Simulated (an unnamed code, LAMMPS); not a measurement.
**How settings change the result for free surface of aqueous Ca2+ and SO4 2-, 6.5 mol of salt per kg of water at 360 K (189 atoms)**

One fixed geometry of free surface of aqueous Ca2+ and SO4 2-, 6.5 mol of salt per kg of water at 360 K (189 atoms) is solved on a ladder of settings. A setting counts as converged where the r.m.s. difference of forces stays under 1 % of the r.m.s. force.

Method: Kohn-Sham DFT, PBE+D4, PAW (set soft_2), plane waves, in the unnamed code.

**1. Starting point**

The cell holds 189 atoms: 75 O, 6 S, 102 H and 6 Ca. Cell: a = 10.669 Å, b = 10.669 Å, c = 25.709 Å, α = 90.0°, β = 90.0°, γ = 90.0°. 51 H2O, 6 Ca2+, 6 SO4 2- placed at random, at 1.85 g/cm³, as a film with 12 Å of vacuum; overlaps pushed apart, then 10 ps at 400 K with divalent ions of Li, Roberts, Chakravorty and Merz (J. Chem. Theory Comput. 9, 2733 (2013)); MMFF94 bonds, angles, torsions, charges and radii (Halgren, J. Comput. Chem. 17, 490 (1996)) in harmonic and 12-6 forms; SPC/E water (Berendsen, Grigera and Straatsma, J. Phys. Chem. 91, 6269 (1987)); charges of ions scaled by 0.85. Snapshot after 20 ps at 360 K and fixed volume. Vacuum lies along c.

Limits known from the start: The network of contacts between molecules at the start is that of the classical potential that made the cell, and needn't be the one that DFT or experiment would give. The concentration wasn't checked against solubility and may exceed it. Beside vacuum, support functions can miss their usual error bounds without a warning. Only the Γ point is sampled in the main run, in a cell whose shortest periodic width is 11 Å.

**2. Making the structure**

A classical potential makes the cell.

This step: classical MD, divalent ions of Li, Roberts, Chakravorty and Merz (J. Chem. Theory Comput. 9, 2733 (2013)); MMFF94 bonds, angles, torsions, charges and radii (Halgren, J. Comput. Chem. 17, 490 (1996)) in harmonic and 12-6 forms; SPC/E water (Berendsen, Grigera and Straatsma, J. Phys. Chem. 91, 6269 (1987)); charges of ions scaled by 0.85 (LAMMPS 22 Jul 2025 - Update 4).

in.lmp reads:

```
# free surface of aqueous Ca2+ and SO4 2-, 6.5 mol of salt per kg of water
units real
atom_style full
boundary p p p
bond_style harmonic
angle_style harmonic
dihedral_style opls
improper_style harmonic
special_bonds lj 0 0 0.5 coul 0 0 0.75
read_data data.lmp
neigh_modify delay 0 every 1 check yes one 4000
comm_modify cutoff 12.0
timestep 0.5
thermo_style custom step time temp pe press density
thermo_modify norm yes
# push overlapping molecules apart
pair_style soft 2.6
pair_coeff * * 0.0
variable a equal ramp(1,60)
fix ad all adapt 1 pair soft a * * v_a
velocity all create 400 831943 mom yes dist gaussian
fix lim all nve/limit 0.03
fix lan all langevin 400 400 50 831944 zero yes
thermo 1000
run 3000 post no
unfix ad
pair_style lj/cut/coul/long 9.0
pair_modify mix arithmetic
pair_coeff 1 1 0.0763 3.0960   # O
pair_coeff 2 2 0.2681 3.4180   # S
pair_coeff 3 3 0.1553 3.1660   # O
pair_coeff 4 4 0.0000 1.0000   # H
pair_coeff 5 5 0.0979 2.9132   # Ca
kspace_style pppm 1.0e-4
# [... 18 lines left out ...]
compute msd all msd com yes
thermo 5000
fix md all nvt temp 360 360 100
run 20000 post no
print "== T360: mean square displacement over the hold $(c_msd[4]:%.2f) A^2"
unfix md
uncompute msd
write_dump all custom T360.dump id type xs ys zs modify sort id
```

Command:

```bash
lmp -in in.lmp -log none -nocite
```

Numbers of over 12 decimals in the logs are rounded to 6 here.

Output:

```text
LAMMPS (22 Jul 2025 - Update 4)
Reading data file ...
  orthogonal box = (0 0 0) to (10.6686 10.6686 25.7091)
  189 atoms
  orthogonal box = (0 0 0) to (10.6686 10.6686 25.7091)
  126 bonds
  87 angles
   Step          Time           Temp          PotEng         Press         Density
         0   0              400            1.317766      -2970.2017      0.98489335
      1000   500            412.2794       1.664859       23591.67       0.98489335
      2000   1000           394.39684      1.4732457      9136.5379      0.98489335
      3000   1500           393.39206      1.3703283      5469.1232      0.98489335
[... 30 lines left out ...]
   Step          Time           Temp          PotEng         Press         Density
[... 4 lines left out ...]
Loop for 5000 steps with 189 atoms
   Step          Time           Temp          PotEng         Press         Density
[... 2 lines left out ...]
     25000   24000          377.85676     -17.130082     -2385.1444      0.98489335
     30000   29000          390.11782     -17.019407     -29.662607      0.98489335
     35000   34000          355.18571     -16.917089      153.07101      0.98489335
     37000   36000          314.06044     -16.986181      198.69963      0.98489335
Loop for 20000 steps with 189 atoms
== T360: mean square displacement over the hold 13.15 A^2
```

The input also reads data.lmp (atoms, bonds and types; not printed here).

**3. Plane-wave single point**

This run is the reference for what follows, at a cutoff of 420 eV.

input.yaml reads:

```yaml
crystal:
  lattice:
    - [10.6686, 0.0, 0.0]
    - [0.0, 10.6686, 0.0]
    - [0.0, 0.0, 25.7091]
  atoms:
    - { symbol: O, position: [0.49281, 0.41176, 0.48017] }
    - { symbol: S, position: [0.57744, 0.31707, 0.49282] }
    - { symbol: O, position: [0.6771, 0.36212, 0.525] }
    - { symbol: O, position: [0.63957, 0.277, 0.44526] }
    - { symbol: O, position: [0.50838, 0.21852, 0.51729] }
    - { symbol: O, position: [0.13135, 0.08219, 0.36833] }
    - { symbol: S, position: [0.25887, 0.03683, 0.36832] }
    - { symbol: O, position: [0.29469, 0.97533, 0.31894] }
    - { symbol: O, position: [0.27532, 0.9454, 0.40922] }
    - { symbol: O, position: [0.33743, 0.14283, 0.38135] }
    - { symbol: O, position: [0.10576, 0.33541, 0.63979] }
    - { symbol: S, position: [0.17605, 0.44783, 0.63136] }
    - { symbol: O, position: [0.16864, 0.48153, 0.57864] }
    - { symbol: O, position: [0.29967, 0.43441, 0.64914] }
    - { symbol: O, position: [0.11501, 0.54518, 0.66112] }
    - { symbol: O, position: [0.95904, 0.94568, 0.64715] }
    - { symbol: S, position: [0.82218, 0.92659, 0.64483] }
    - { symbol: O, position: [0.75046, 0.03211, 0.66113] }
    - { symbol: O, position: [0.78512, 0.82727, 0.67831] }
    - { symbol: O, position: [0.79674, 0.89127, 0.59092] }
    - { symbol: O, position: [0.97375, 0.79836, 0.47844] }
    - { symbol: S, position: [0.95042, 0.70074, 0.44055] }
    - { symbol: O, position: [0.94771, 0.74896, 0.38818] }
    - { symbol: O, position: [0.83769, 0.64004, 0.45657] }
    - { symbol: O, position: [0.05082, 0.60847, 0.44057] }
    - { symbol: O, position: [0.58329, 0.30609, 0.32017] }
    - { symbol: S, position: [0.46534, 0.35667, 0.30179] }
    - { symbol: O, position: [0.40668, 0.39585, 0.34883] }
    - { symbol: O, position: [0.38522, 0.25705, 0.28484] }
    - { symbol: O, position: [0.48068, 0.46035, 0.26597] }
    - { symbol: O, position: [0.12996, 0.17742, 0.25592] }
    - { symbol: H, position: [0.17011, 0.14197, 0.22399] }
    [... 151 atom lines left out ...]
    - { symbol: Ca, position: [0.11278, 0.98705, 0.71131] }
    - { symbol: Ca, position: [0.19779, 0.29828, 0.33319] }
    - { symbol: Ca, position: [0.9943, 0.96181, 0.53934] }
    - { symbol: Ca, position: [0.78635, 0.46705, 0.58739] }
    - { symbol: Ca, position: [0.42774, 0.54283, 0.4115] }
    - { symbol: Ca, position: [0.57582, 0.13729, 0.38317] }
kpoints:
  mp_grid: { grid: [1, 1, 1] }
hamiltonian:
  xc: pbe
  dispersion: d4
scf:
  occupations: { method: fixed }
output:
  forces: true
  populations: true
  dos:
    method: { smearing: { sigma: 0.08 } }
    de: 0.1
    projected: { site_lists: { Ca: [Ca], H: [H], O: [O], S: [S] } }
  eigenvalues: true
  write_density: true
  write_potential: true
  volumetric_format: npy
```

Command:

```bash
dft run input.yaml --threads 8 --pin off --max-ram 15872MiB --backend cpu --events-out ev --progress --plain --runs-dir out
```

Output:

```text
Engine: dft, x86_64-unknown-linux-gnu
Pseudopotentials: kind: paw
Pseudopotential: O, paw, valence charge 6, recommended cutoff 420 eV (normal), O.paw
Pseudopotential: S, paw, valence charge 6, recommended cutoff 420 eV (normal), S.paw
Pseudopotential: H, paw, valence charge 1, recommended cutoff 420 eV (normal), H.paw
Pseudopotential: Ca, paw, valence charge 10, recommended cutoff 420 eV (normal), Ca.paw
[... 5 lines on functional and potentials left out ...]
Crystal: 189 atoms, lattice volume = 2926.185 Å³
Basis set: ecut = 420 eV, 57201 PW (Γ), exchange–correlation on 144×144×360 points (8 copies of the dense FFT grid, shifted against one another)
Bands: 513, of which v1, the nominal top of the filled ones, is band 324 counted from 1 (323 counted from 0)
Symmetry: 1 space group operations
Space group: P1 (ITA 1), of the structure as read, at distance tolerance 1.4e-4 Å
k-points: 1
[... 9 lines on functional and potentials left out ...]
Initial density: superposition of atomic densities (neutral atoms: chi_scale 0, normalization atom), corrected by the library's trained network
Initial wavefunctions: pseudopotential atomic-orbital guess
Functional: x = pbe(κ = 0.804, μ = 0.219515), c = pbe(β = 0.066725)
SCF iter   1: F=—  HF=-60530.355747 eV  |F-HF|=—  |Δ(HF+E_count)|=         —  Δρ=2.66e-3  dr2=3.10e-1  ethr=1.77e-3  ⟨swp⟩=4.0  Hψ=1981  notcnv=0  defer=186
preconditioner: auto → Resta (q_TF=auto, 2.122 Å⁻¹)  ε∞=2.0  [insulator: Δε(μ)=4.542 eV  Ē_g=17.126 eV  n_scr=460 (ndim 8)  ℏωp=17.1 eV  f_vac=0.448  ε∞_Penn≈2.0  vacuum switching on, ρ_ref=2.1e-2 e/Å³]
SCF iter   2: F=—  HF=-60530.177602 eV  |F-HF|=—  |Δ(HF+E_count)|=   1.78e-1  Δρ=1.39e-3  dr2=5.90e-2  ethr=4.78e-5  ⟨swp⟩=2.0  Hψ=904  notcnv=0  defer=187
SCF iter   3: F=—  HF=-60530.172854 eV  |F-HF|=—  |Δ(HF+E_count)|=   4.75e-3  Δρ=6.43e-4  dr2=1.28e-2  ethr=9.11e-6  ⟨swp⟩=3.0  Hψ=650  notcnv=0  defer=187
SCF iter   4: F=—  HF=-60530.171332 eV  |F-HF|=—  |Δ(HF+E_count)|=   1.52e-3  Δρ=1.97e-4  dr2=8.45e-4  ethr=1.98e-6  ⟨swp⟩=2.0  Hψ=902  notcnv=0  defer=187
SCF iter   5: F=—  HF=-60530.171484 eV  |F-HF|=—  |Δ(HF+E_count)|=   1.53e-4  Δρ=9.58e-5  dr2=1.97e-4  ethr=1.30e-7  ⟨swp⟩=3.0  Hψ=801  notcnv=0  defer=187
SCF iter   6: F=—  HF=-60530.171487 eV  |F-HF|=—  |Δ(HF+E_count)|=   2.26e-6  Δρ=2.59e-5  dr2=1.23e-5  ethr=3.04e-8  ⟨swp⟩=3.0  Hψ=799  notcnv=0  defer=187
SCF iter   7: F=—  HF=-60530.172994 eV  |F-HF|=—  |Δ(HF+E_count)|=   1.51e-3  Δρ=8.07e-6  dr2=1.10e-6  ethr=1.90e-9  ⟨swp⟩=3.0  Hψ=733  notcnv=0  defer=185
SCF iter   8: F=—  HF=-60530.172995 eV  |F-HF|=—  |Δ(HF+E_count)|=   1.02e-6  Δρ=3.24e-6  dr2=2.19e-7  ethr=1.69e-10  ⟨swp⟩=3.0  Hψ=647  notcnv=0  defer=185
SCF iter   9: F=-60530.172995 eV  HF=-60530.172995 eV  |F-HF|=8.13e-9  |Δ(HF+E_count)|=   3.91e-8  Δρ=1.01e-6  dr2=1.69e-8  ethr=1.54e-11  ⟨swp⟩=27.0  Hψ=6008  notcnv=0
SCF 1 converged in 9 iterations: F = -60530.172995 eV  dr2 = 1.69e-8
  greatest PAW one-centre occupation: 0.995 electrons in one spin orbital (limit 2), on the Ca atom at site 186 (counted from 0), in its partial waves of l = 0
WARN: The output density's exchange-correlation potential varies sharply where the density is thin. Do not read a vacuum level from v_tot or v_xc, or from such a field of the output density. On a cell that repeats whose density bears no net charge and no dipole along the vacuum's axis use v_es (v_loc + v_h of the components); [...]
SCF converged after 9 iterations
Free energy (F): -60530.172995 eV
Harris-Foulkes:  -60530.172995 eV  (|F-HF|=8.13e-9)
Internal energy: -60530.172995 eV  (E = F + TS)
E sigma→0 (E₀):  -60530.172995 eV
Fermi energy:    -2.318031 eV
--- Per-component energies (eV) ---
  E_band       = -7261.255815
  E_kinetic    = 16993.376176
  E_local      = -285033.193900  (includes V_loc(G=0)·N_el)
  E_nonlocal   = 4322.106018
  E_hartree    = 134725.575923
  E_xc         = -7835.547261
  E_vxc        = -9768.108562  (∫ρ·V_xc dr)
  E_paw        = -20715.279347  (= ΣΔE_a)
  E_vpaw       = -3226.659872  (= ΣTr[D̂ρ^β])
  E_aug_tail   = 0.069662  (compensation charges beyond the density's cutoff)
  E_ewald      = 97022.575061
  E_disp       = -9.855326  (pairwise vdW)
  E_smearing   = -0.000000  (= −TS)
  E_closure    = 0.000000  (closes the sum)
  Σ components = -60530.172995   (vs F -60530.172995, Δ=0.00e0)
--- Forces (eV/Å), atoms counted from 1 ---
  atom   1  O     -3.83394166     4.47130497    -1.43499412
  atom   2  S      2.42443213     0.49836898    -0.92068651
  atom   3  O      2.36940925     0.97056905     2.84016635
  atom   4  O      0.85020593    -2.04222968    -2.71720834
  atom   5  O     -1.84510980    -3.43310228     1.61346957
  atom   6  O     -2.95838490     1.26901099    -1.05059517
  atom   7  S      1.65673040    -2.38449916    -0.55715412
  atom   8  O     -0.25960972    -0.13451031    -0.91552338
  atom   9  O     -0.03233580    -1.70767878     1.80713915
  atom  10  O      2.21093467     2.80205280     0.09222860
  atom  11  O     -1.83324302    -2.92291310     0.94421879
  atom  12  S     -2.21915796    -0.77783676     2.38777799
  atom  13  O      1.14119492     1.36972468    -5.48461639
  atom  14  O      4.94083646    -0.72270945     1.46993819
[...]
atom 188  Ca    -0.01471297     0.81418904     0.67121030
  atom 189  Ca    -0.02073185    -1.10384357    -0.14544880
  max |Σ_I F_I| component: 4.14e-4 eV/Å
--- Band table (eV) ---
  k-point 0: bands = ["-41.1395", "-41.0525", "-40.8139", "-40.8045", [... 497 levels ...], "8.8753", "8.8785", "8.9101", "8.9380", "8.9499", "9.0089", "9.0254", "9.0566", "9.0779", "9.0980", "9.1104", "9.1266"]
--- Löwdin populations: 189 sites ---
  site symbol       q [e]
     0      O      6.8658
     1      S      3.3773
     2      O      6.8911
[...]
188     Ca      8.2625
  spilling = 0.013820 (of n_electrons = 648.000000)
```

The job ended after 14 s (8 threads of AMD EPYC 9R45, shared host; peak memory 4.1 GiB; 1.7 min of CPU time).

The program notes that the exchange-correlation potential is rough where the density is thin.

The run gave:

```
free energy                                      : -60530.1730 eV
free energy per atom                             : -320.2655 eV/atom
SCF cycles                                       : 9
r.m.s. force component                           : 0.9827 eV/Å
longest force                                    : 6.062 eV/Å
Fermi energy                                     : -2.318 eV
gap (highest filled to lowest empty level) : 4.102 eV
spilling of the projection                       : 0.01382
```

The r.m.s. force component of 0.98 eV/Å sets the scale for the differences below.

**4. Functional r2SCAN+D4 (500 eV)**

The meta-GGA r2SCAN uses the kinetic energy density as well as the density and its gradient. Besides, the parameters of the dispersion term change with the functional and the cutoff goes from 420 to 500 eV.

This step: Kohn-Sham DFT, r2SCAN+D4, PAW (set soft_2), plane waves (unnamed code).

input.yaml, the sections that differ from step 3:

```yaml
hamiltonian:
  xc: r2scan
  dispersion: d4
output:
  forces: true
  populations: true
  dos:
    method: { smearing: { sigma: 0.1 } }
    de: 0.1
    projected: { site_lists: { Ca: [Ca], H: [H], O: [O], S: [S] } }
  eigenvalues: true
# crystal, kpoints, scf: as in step 3
```

Output:

```text
[...]
Crystal: 189 atoms, lattice volume = 2926.185 Å³
Basis set: ecut = 500 eV, 74317 PW (Γ), exchange–correlation on 320×320×768 points (64 copies of the dense FFT grid, shifted against one another)
Bands: 513, of which v1, the nominal top of the filled ones, is band 324 counted from 1 (323 counted from 0)
Symmetry: 1 space group operations
[...]
k-points: 1
[...]
SCF iter   1: F=—  HF=-60670.419806 eV  |F-HF|=—  |Δ(HF+E_count)|=         —  Δρ=5.69e-3  dr2=1.08e0  dr2_τ=1.11e1  ethr=1.77e-3  ⟨swp⟩=5.0  Hψ=2008  notcnv=0  defer=186
[...]
SCF iter   8: F=—  HF=-60668.892368 eV  |F-HF|=—  |Δ(HF+E_count)|=   3.70e-6  Δρ=4.13e-6  dr2=3.60e-7  dr2_τ=7.21e-8  ethr=3.40e-10  ⟨swp⟩=2.0  Hψ=647  notcnv=0  defer=186
SCF iter   9: F=-60668.892368 eV  HF=-60668.892368 eV  |F-HF|=2.86e-8  |Δ(HF+E_count)|=   3.54e-7  Δρ=9.77e-7  dr2=1.76e-8  dr2_τ=3.48e-9  ethr=1.54e-11  ⟨swp⟩=23.0  Hψ=4940  notcnv=0
SCF 1 converged in 9 iterations: F = -60668.892368 eV  dr2 = 1.76e-8
[...]
SCF converged after 9 iterations
Free energy (F): -60668.892368 eV
[...]
Internal energy: -60668.892368 eV  (E = F + TS)
E sigma→0 (E₀):  -60668.892368 eV
Fermi energy:    -2.754304 eV
[...]
Σ components = -60668.892368   (vs F -60668.892368, Δ=0.00e0)
--- Forces (eV/Å), atoms counted from 1 ---
  atom   1  O     -3.35194604     3.91759645    -1.28529578
  atom   2  S      2.43659705     0.58682271    -0.97100476
  atom   3  O      1.80780572     0.72570314     2.45468580
  atom   4  O      0.48348785    -1.87503774    -2.12792070
[...]
atom 189  Ca    -0.03863665    -1.13736561    -0.16514724
  max |Σ_I F_I| component: 1.67e-4 eV/Å
--- Band table (eV) ---
[...]
--- Löwdin populations: 189 sites ---
  site symbol       q [e]
     0      O      6.8880
     1      S      3.3223
     2      O      6.9137
[...]
188     Ca      8.2496
  spilling = 0.013542 (of n_electrons = 648.000000)
```

Wall time 23 s (8 threads); peak memory 8.3 GiB; 2.9 min of CPU time.

Forces differ from the reference by 276 meV/Å r.m.s., 28 % of their size; the gap by +0.84 eV. It took 23 s and 9 cycles; the reference's time can't be set against it, since the two runs asked for unlike analyses.

**5. K-mesh 2×2×1**

A denser mesh tests the sampling of the Brillouin zone.

This step: Kohn-Sham DFT, PBE+D4, PAW (set soft_2), plane waves (unnamed code).

input.yaml, the sections that differ from step 4:

```yaml
kpoints:
  mp_grid: { grid: [2, 2, 1] }
hamiltonian:
  xc: pbe
  dispersion: d4
output:
  forces: true
  populations: intrinsic
  dos:
    method: { smearing: { sigma: 0.1 } }
    de: 0.1
    projected: { site_lists: { Ca: [Ca], H: [H], O: [O], S: [S] } }
  eigenvalues: true
# crystal, scf: as in step 4
```

Output:

```text
[...]
Crystal: 189 atoms, lattice volume = 2926.185 Å³
Basis set: ecut = 420 eV, 57201 PW (Γ), exchange–correlation on 144×144×360 points (8 copies of the dense FFT grid, shifted against one another)
Bands: 513, of which v1, the nominal top of the filled ones, is band 324 counted from 1 (323 counted from 0)
Symmetry: 1 space group operations
[...]
k-points: 4
[...]
SCF iter   1: F=—  HF=-60530.407560 eV  |F-HF|=—  |Δ(HF+E_count)|=         —  Δρ=2.65e-3  dr2=3.08e-1  ethr=1.77e-3  ⟨swp⟩=4.0  Hψ=7975  notcnv=0  defer=740
[...]
SCF iter   8: F=—  HF=-60530.226454 eV  |F-HF|=—  |Δ(HF+E_count)|=   9.05e-7  Δρ=3.21e-6  dr2=2.16e-7  ethr=1.70e-10  ⟨swp⟩=3.0  Hψ=2601  notcnv=0  defer=738
SCF iter   9: F=-60530.226454 eV  HF=-60530.226454 eV  |F-HF|=9.80e-9  |Δ(HF+E_count)|=   3.85e-8  Δρ=9.91e-7  dr2=1.61e-8  ethr=1.54e-11  ⟨swp⟩=22.5  Hψ=18793  notcnv=0
SCF 1 converged in 9 iterations: F = -60530.226454 eV  dr2 = 1.61e-8
[...]
SCF converged after 9 iterations
Free energy (F): -60530.226454 eV
[...]
Internal energy: -60530.226454 eV  (E = F + TS)
E sigma→0 (E₀):  -60530.226454 eV
Fermi energy:    -2.320287 eV
[...]
Σ components = -60530.226454   (vs F -60530.226454, Δ=0.00e0)
--- Forces (eV/Å), atoms counted from 1 ---
  atom   1  O     -3.83491690     4.47262417    -1.43135600
  atom   2  S      2.42711349     0.49997052    -0.92143950
  atom   3  O      2.36967963     0.97116735     2.83977909
  atom   4  O      0.85149232    -2.04190687    -2.71836344
[...]
atom 189  Ca    -0.02209305    -1.10690470    -0.14486141
  max |Σ_I F_I| component: 4.04e-4 eV/Å
--- Band table (eV) ---
[...]
--- intrinsic populations: 189 sites ---
  site symbol       q [e]
     0      O      7.0377
     1      S      3.4262
     2      O      7.0551
[...]
188     Ca      8.2650
  spilling = -0.000000 (of n_electrons = 648.000000)
```

Wall time 50 s (8 threads); peak memory 12 GiB; 6.3 min of CPU time.

The program notes that it cut back its work space to fit the memory limit.

Forces differ from the reference by 2.7 meV/Å r.m.s., 0.28 % of their size, well within a tolerance of 1 %; the energy by -0.28 meV/atom. It took 50 s and 9 cycles; the reference's time can't be set against it, since the two runs asked for unlike analyses.

[end of part 1 of 3]

[Logs are printed without paths, hosts, clocks, repeated set-up lines and the standing remarks that a program may print on its own settings, such as how far it seeks lower states.]

[Hosts, paths, dates, database ids (printed as entryN), source tags and the programs' standing remarks are cut or masked in the printed files.]

[The MMFF94 radii named for the starting cell were scaled by 0.96; in molecules described by MMFF94, hydrogen bound to N, O or S took a small fixed 12-6 site in their place.]
